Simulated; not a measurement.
## TiC (Fm-3m): stress along the axis against strain, fitted and tested on a withheld row

The database entry behind the starting cell differs from later determinations by our own check (0.1 to 0.3 % short, probably kX units), so it need not match the best structure at ambient conditions.

System: TiC (Fm-3m), 1 C and 1 Ti in the cell. From the study “TiC (Fm-3m) under uniaxial strain along [110]”.

Method: DFT PBEsol, scalar-relativistic, plane waves, PAW; PAW set soft_1. Settings shared by all rows: cutoff 420 eV, 16×16×16 k-mesh. The PAW files were made for PBE; the program adapts parts of them to the functional of the run, but their partial waves stay those of PBE, an approximation that was not tested in this session. Only the zone centre was solved, so an instability at another wavevector cannot show here.

Stress is positive in compression; energies are extrapolated to zero smearing, and E0 is that at rest; the edges not held and the atoms are relaxed in each cell; all runs use 16×16×16 k points and Methfessel-Paxton smearing of 0.2 eV.

The table, with one value held back:

| strain (%) | stress along the axis (GPa) |
| --- | --- |
| -4 | ? |
| -3 | 13.97 |
| -2 | 9.11 |
| -1 | 4.45 |
| 0 | 0.00 |
| 1 | -4.31 |
| 2 | -8.57 |
| 3 | -12.77 |
| 4 | -16.75 |

Q: Choose a law, fit it, and give the withheld stress along the axis (strain = -4 %).

**Law.** Hooke's law makes the stress proportional to the strain at first, and higher-order elasticity bends the line, so a cubic is fitted; stress is positive in compression. In symbols, σ = c0 + c1 x + c2 x² + c3 x³, x in %, with stress along the axis in GPa.

**Fit.** Least squares on 8 rows gives c0 = -0.0083766, c1 = -4.4092, c2 = 0.070173 and c3 = -0.0039646.

| strain (%) | computed | fit | computed − fit |
| --- | --- | --- | --- |
| -3 | 13.97 | 13.958 | 0.012 |
| -2 | 9.11 | 9.122 | -0.012 |
| -1 | 4.45 | 4.475 | -0.025 |
| 0 | 0.00 | -0.008 | 0.008 |
| 1 | -4.31 | -4.351 | 0.041 |
| 2 | -8.57 | -8.578 | 0.008 |
| 3 | -12.77 | -12.711 | -0.059 |
| 4 | -16.75 | -16.776 | 0.026 |

The slope at zero strain gives a Young’s modulus of −100 c1 = 441 GPa along [110].

**Prediction.** At strain = -4 % the law predicts 19.005 GPa. The computed value is 19.04 GPa, 0.035 above the prediction (0.2 % of it). The row lies beyond the fitted rows, so this is an extrapolation. The miss is about equal to the rms residual of the fit, 0.029.

Wall times in the study that this comes from, which may hold more runs than are used here (PBEsol, TiC, 2 atoms, k-mesh 16×16×16, cutoff 420 eV), all on 4 threads of Intel Xeon at 2.70GHz, shared host:

| run | runs | wall time |
| --- | --- | --- |
| cell relaxation | 10 | 3.5 to 20 s each |
| DFPT phonons | 9 | 8.2 to 38 s each |

[Hosts, paths, dates, database ids (printed as entryN), source tags and the programs' standing remarks are cut or masked in the printed files.]
